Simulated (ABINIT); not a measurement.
# Beyond one shot: SrAlSiH (P3m1), part 3 of 3

How far does self-consistency move the gap of SrAlSiH (P3m1)?

ABINIT 10.8.3; LDA and many-body steps on it, plane waves. Known limits of the many-body steps: not at the basis limit; no spin-orbit coupling; coarse k mesh.

So far. Step 8 (evGW0, cycle 4): Against the cycle before, the gap moves by −0.002 eV. Step 11 (evGW, cycle 1): Against G0W0 in ABINIT (3×3×2 mesh, 102 bands, screening to 130.6 eV, Godby-Needs plasmon pole), the gap moves by +0.151 eV.

## (13) Screening, 3×3×2 mesh, 102 bands, screening to 130.6 eV

This step: RPA screening on LDA from quasiparticle energies, plane waves, norm-conserving pseudopotentials.

Contents of run.abi:

```
acell 3*1.0 Angstrom
rprim 
  4.229390707967 0.000000000008 0.000000000000
  -2.114695353990 3.662759795625 0.000000000000
  0.000000000000 0.000000000000 4.964784000000
ntypat 4
znucl 38 13 14 1
natom 4
typat 1 2 3 4
xred 
  0.000000000000 0.000000000000 0.000185000000
  0.666666666667 0.333333333333 0.460426000000
  0.333333333333 0.666666666667 0.554735000000
  0.666666666667 0.333333333333 0.107654000000
pp_dirpath "pseudos"
pseudos "Sr.upf, Al.upf, Si.upf, H.upf"
ecut 31
ngkpt 3 3 2
nshiftk 1
shiftk 0 0 0
kptopt 1
chksymbreak 0
istwfk *1
occopt 1
irdwfk 1
optdriver 3
nband 102
ecuteps 4.8
inclvkb 2
awtr 1
symchi 1
irdqps 1
gwcalctyp 10
nqptdm 5
qptdm 
  0.3333333333 0.0000000000 0.0000000000
  0.3333333333 0.3333333333 0.0000000000
  0.0000000000 0.0000000000 0.5000000000
  0.3333333333 0.0000000000 0.5000000000
  0.3333333333 0.3333333333 0.5000000000
indata_prefix "in"
outdata_prefix "out"
tmpdata_prefix "tmp"
```

Contents of mrgscr.stdin:

```
2
merged
q0_SCR
out_SCR
1
```

Started as:

```console
> OMP_NUM_THREADS=1 mpirun -n 4 abinit run.abi > log; mrgscr < mrgscr.stdin
```

Numbers of over 12 decimals in the logs are rounded to 6 here.

The log of the run:

```text
.Version 10.8.3 of ABINIT. v10.8.2 released Aug 2026.

 Symmetries : space group P3 m 1 (#156); Bravais hP (primitive hexag.)
[... echo of the input left out ...]
== DATASET  1 ==================================================================
-   mpi_nproc: 4, omp_nthreads: 1 (-1 if OMP is not activated)

--- !DatasetInfo
iteration_state: {dtset: 1, }
dimensions: {natom: 4, nkpt: 6, mband: 102, nsppol: 1, nspinor: 1, nspden: 1, mpw: 4308, }
cutoff_energies: {ecut:  31.0, pawecutdg:  -1.0, }
[...]
q-point number  1        q = ( 0.333333, 0.000000, 0.000000) [r.l.u.]
--------------------------------------------------------------------------------
[... chi0 elements left out ...]
  Average fulfillment of the sum rule on Im[epsilon] for q-point    2 :     93.34  [%]

--------------------------------------------------------------------------------
  q-point number  2        q = ( 0.333333, 0.333333, 0.000000) [r.l.u.]
--------------------------------------------------------------------------------
[... chi0 elements left out ...]
  Average fulfillment of the sum rule on Im[epsilon] for q-point    3 :     90.36  [%]

 [... 3 further q-points ...]
```

Run time: 7 s. Hardware: 4 MPI ranks of Arm Neoverse V2, shared host; peak memory 0.58 GiB.

This step gave:

| Quantity | Value |
| --- | --- |
| plasma frequency | 17.96 eV |
| plane waves in the screening matrix | 237 |

This screening reads the quasiparticle levels of the cycle before.

## (14) evGW, cycle 2

This step: evGW on LDA, plane waves, norm-conserving pseudopotentials.

run.abi, as its differences from that of step 13:

```diff
@@ -25,12 +25,10 @@
 irdwfk 1
-optdriver 3
+optdriver 4
 nband 102
-ecuteps 4.8
-inclvkb 2
-awtr 1
-symchi 1
-irdqps 1
 gwcalctyp 10
-nqptdm 5
-qptdm 
+ecutsigx 31
+symsigma 1
+nkptgw 6
+kptgw 
+  0.0000000000 0.0000000000 0.0000000000
   0.3333333333 0.0000000000 0.0000000000
@@ -40,2 +38,13 @@
   0.3333333333 0.3333333333 0.5000000000
+bdgw 
+  1 14
+  1 14
+  1 14
+  1 14
+  1 14
+  1 14
+ecuteps 4.8
+irdscr 1
+ppmodel 1
+irdqps 1
 indata_prefix "in"
```

Started as:

```console
> OMP_NUM_THREADS=1 mpirun -n 4 abinit run.abi > log
```

The log of the run:

```text
.Version 10.8.3 of ABINIT. v10.8.2 released Aug 2026.

 Symmetries : space group P3 m 1 (#156); Bravais hP (primitive hexag.)
[... echo of the input left out ...]
== DATASET  1 ==================================================================
-   mpi_nproc: 4, omp_nthreads: 1 (-1 if OMP is not activated)

--- !DatasetInfo
iteration_state: {dtset: 1, }
dimensions: {natom: 4, nkpt: 6, mband: 102, nsppol: 1, nspinor: 1, nspden: 1, mpw: 4308, }
cutoff_energies: {ecut:  31.0, pawecutdg:  -1.0, }
[...]
.  kptgw no:  4; Maximum DeltaE = (  -0.031   1.494) for band index:  1
.  kptgw no:  5; Maximum DeltaE = (  -0.492   3.156) for band index:  1
.  kptgw no:  6; Maximum DeltaE = (  -1.514   0.938) for band index:  1

== END DATASET(S) ==============================================================
================================================================================

 -outvars: echo values of variables after computation  --------
           etotal      0.0000000000E+00
            nband         102
             nkpt           6
          spgroup         156
 [... the other variables as echoed above ...]

 Calculation completed.
```

Run time: 46 s. Hardware: 4 MPI ranks; peak memory 0.91 GiB.

Numbers from this step:

```
quasiparticle gap on the mesh                         : 1.605 eV
gap of the density functional on the mesh             : 0.8991 eV
k of the valence top                                  : 0, 0, 0.5
k of the conduction bottom                            : 0.3333, 0, 0
least direct quasiparticle gap on the computed points : 2.383 eV
```

Against the cycle before, the gap moves by +0.001 eV.

## (15) Side by side

Times are wall times on 4 MPI ranks of Arm Neoverse V2, shared host, good to a factor of about two. A run's time includes the screening step that it read.

| run | mesh | bands | screening cutoff (eV) | DFT gap (eV) | gap on the mesh (eV) | direct (eV) | ε∞ used | time |
| --- | --- | --- | --- | --- | --- | --- | --- | --- |
| G0W0 | 3×3×2 | 102 | 130.6 | 0.899 | 1.453 | 2.294 | 21.37 | 20 s |
| evGW0, cycle 1 | 3×3×2 | 102 | 130.6 | 0.899 | 1.624 | 2.385 | 21.37 | 57 s |
| evGW0, cycle 2 | 3×3×2 | 102 | 130.6 | 0.899 | 1.511 | 2.287 | 21.37 | 57 s |
| evGW0, cycle 3 | 3×3×2 | 102 | 130.6 | 0.899 | 1.527 | 2.301 | 21.37 | 57 s |
| evGW0, cycle 4 | 3×3×2 | 102 | 130.6 | 0.899 | 1.525 | 2.299 | 21.37 | 57 s |
| evGW, cycle 1 | 3×3×2 | 102 | 130.6 | 0.899 | 1.604 | 2.383 | 17.47 | 58 s |
| evGW, cycle 2 | 3×3×2 | 102 | 130.6 | 0.899 | 1.605 | 2.383 | 17.04 | 59 s |

## (16) What came out

```yaml
g0w0: 1.453 eV
evgw0_cycle_1: 1.624 eV
evgw0_cycle_2: 1.511 eV
evgw0_cycle_3: 1.527 eV
evgw0_cycle_4: 1.525 eV
evgw_cycle_1: 1.604 eV
evgw_cycle_2: 1.605 eV
known_limits: not at the basis limit; no spin-orbit coupling; coarse k mesh
```

**Reading.** Only the bands that the input lists are updated; the others, empty or deep, keep the functional's energies or take a rigid shift. The evGW loop starts from the last levels of evGW0, so its cycles and time come on top of those. evGW0 ends at 1.53 eV, +0.07 eV from G0W0, after 4 cycles that took 3.1 min beside the first screening; the last moved the gap by 0.002 eV. evGW ends at 1.60 eV, +0.15 eV from G0W0, after 2 cycles that took 1.9 min beside the first screening; the last moved the gap by 0.001 eV. The first cycle of evGW0 takes the full correction, without the factor Z, so it overshoots the one-shot value. Bands and cutoff are finite, so the gap is not at the basis limit. The miss can reach some tenths of an eV and take either sign; the mesh is an error of its own. A denser mesh or path gives a starting gap of 0.53 eV: the GW mesh misses a band edge, so its gaps are not the fundamental one. The 3×3×2 mesh is coarse for this cell, which bears on the long-range parts of exchange and screening. In the updated screening the q = 0 part is built from Kohn-Sham bands under a rigid shift, the other q from the quasiparticle levels. The many-body steps are scalar-relativistic: spin-orbit coupling is not in them.

[Paths, hosts, dates, memory and timing lines, banners, echoed tables and standing remarks are left out of the program output.]

[Logs are printed without paths, hosts, clocks, repeated set-up lines and the standing remarks that a program may print on its own settings, such as how far it seeks lower states.]

[Runs of the session that timed out or met a known fault of the program may be left out.]

[Hosts, paths, dates, database ids (printed as entryN), source tags and the programs' standing remarks are cut or masked in the printed files.]

[G0W0 gaps are taken among the corrected bands and points alone; a level outside them can change the order at an edge.]

[Where the unnamed code stands beside ABINIT at settings called matched, ABINIT's density can come from a denser mesh and the files from another edition; pairs whose starting gaps differed by over 0.03 eV were left out, so agreement reads better than it is.]
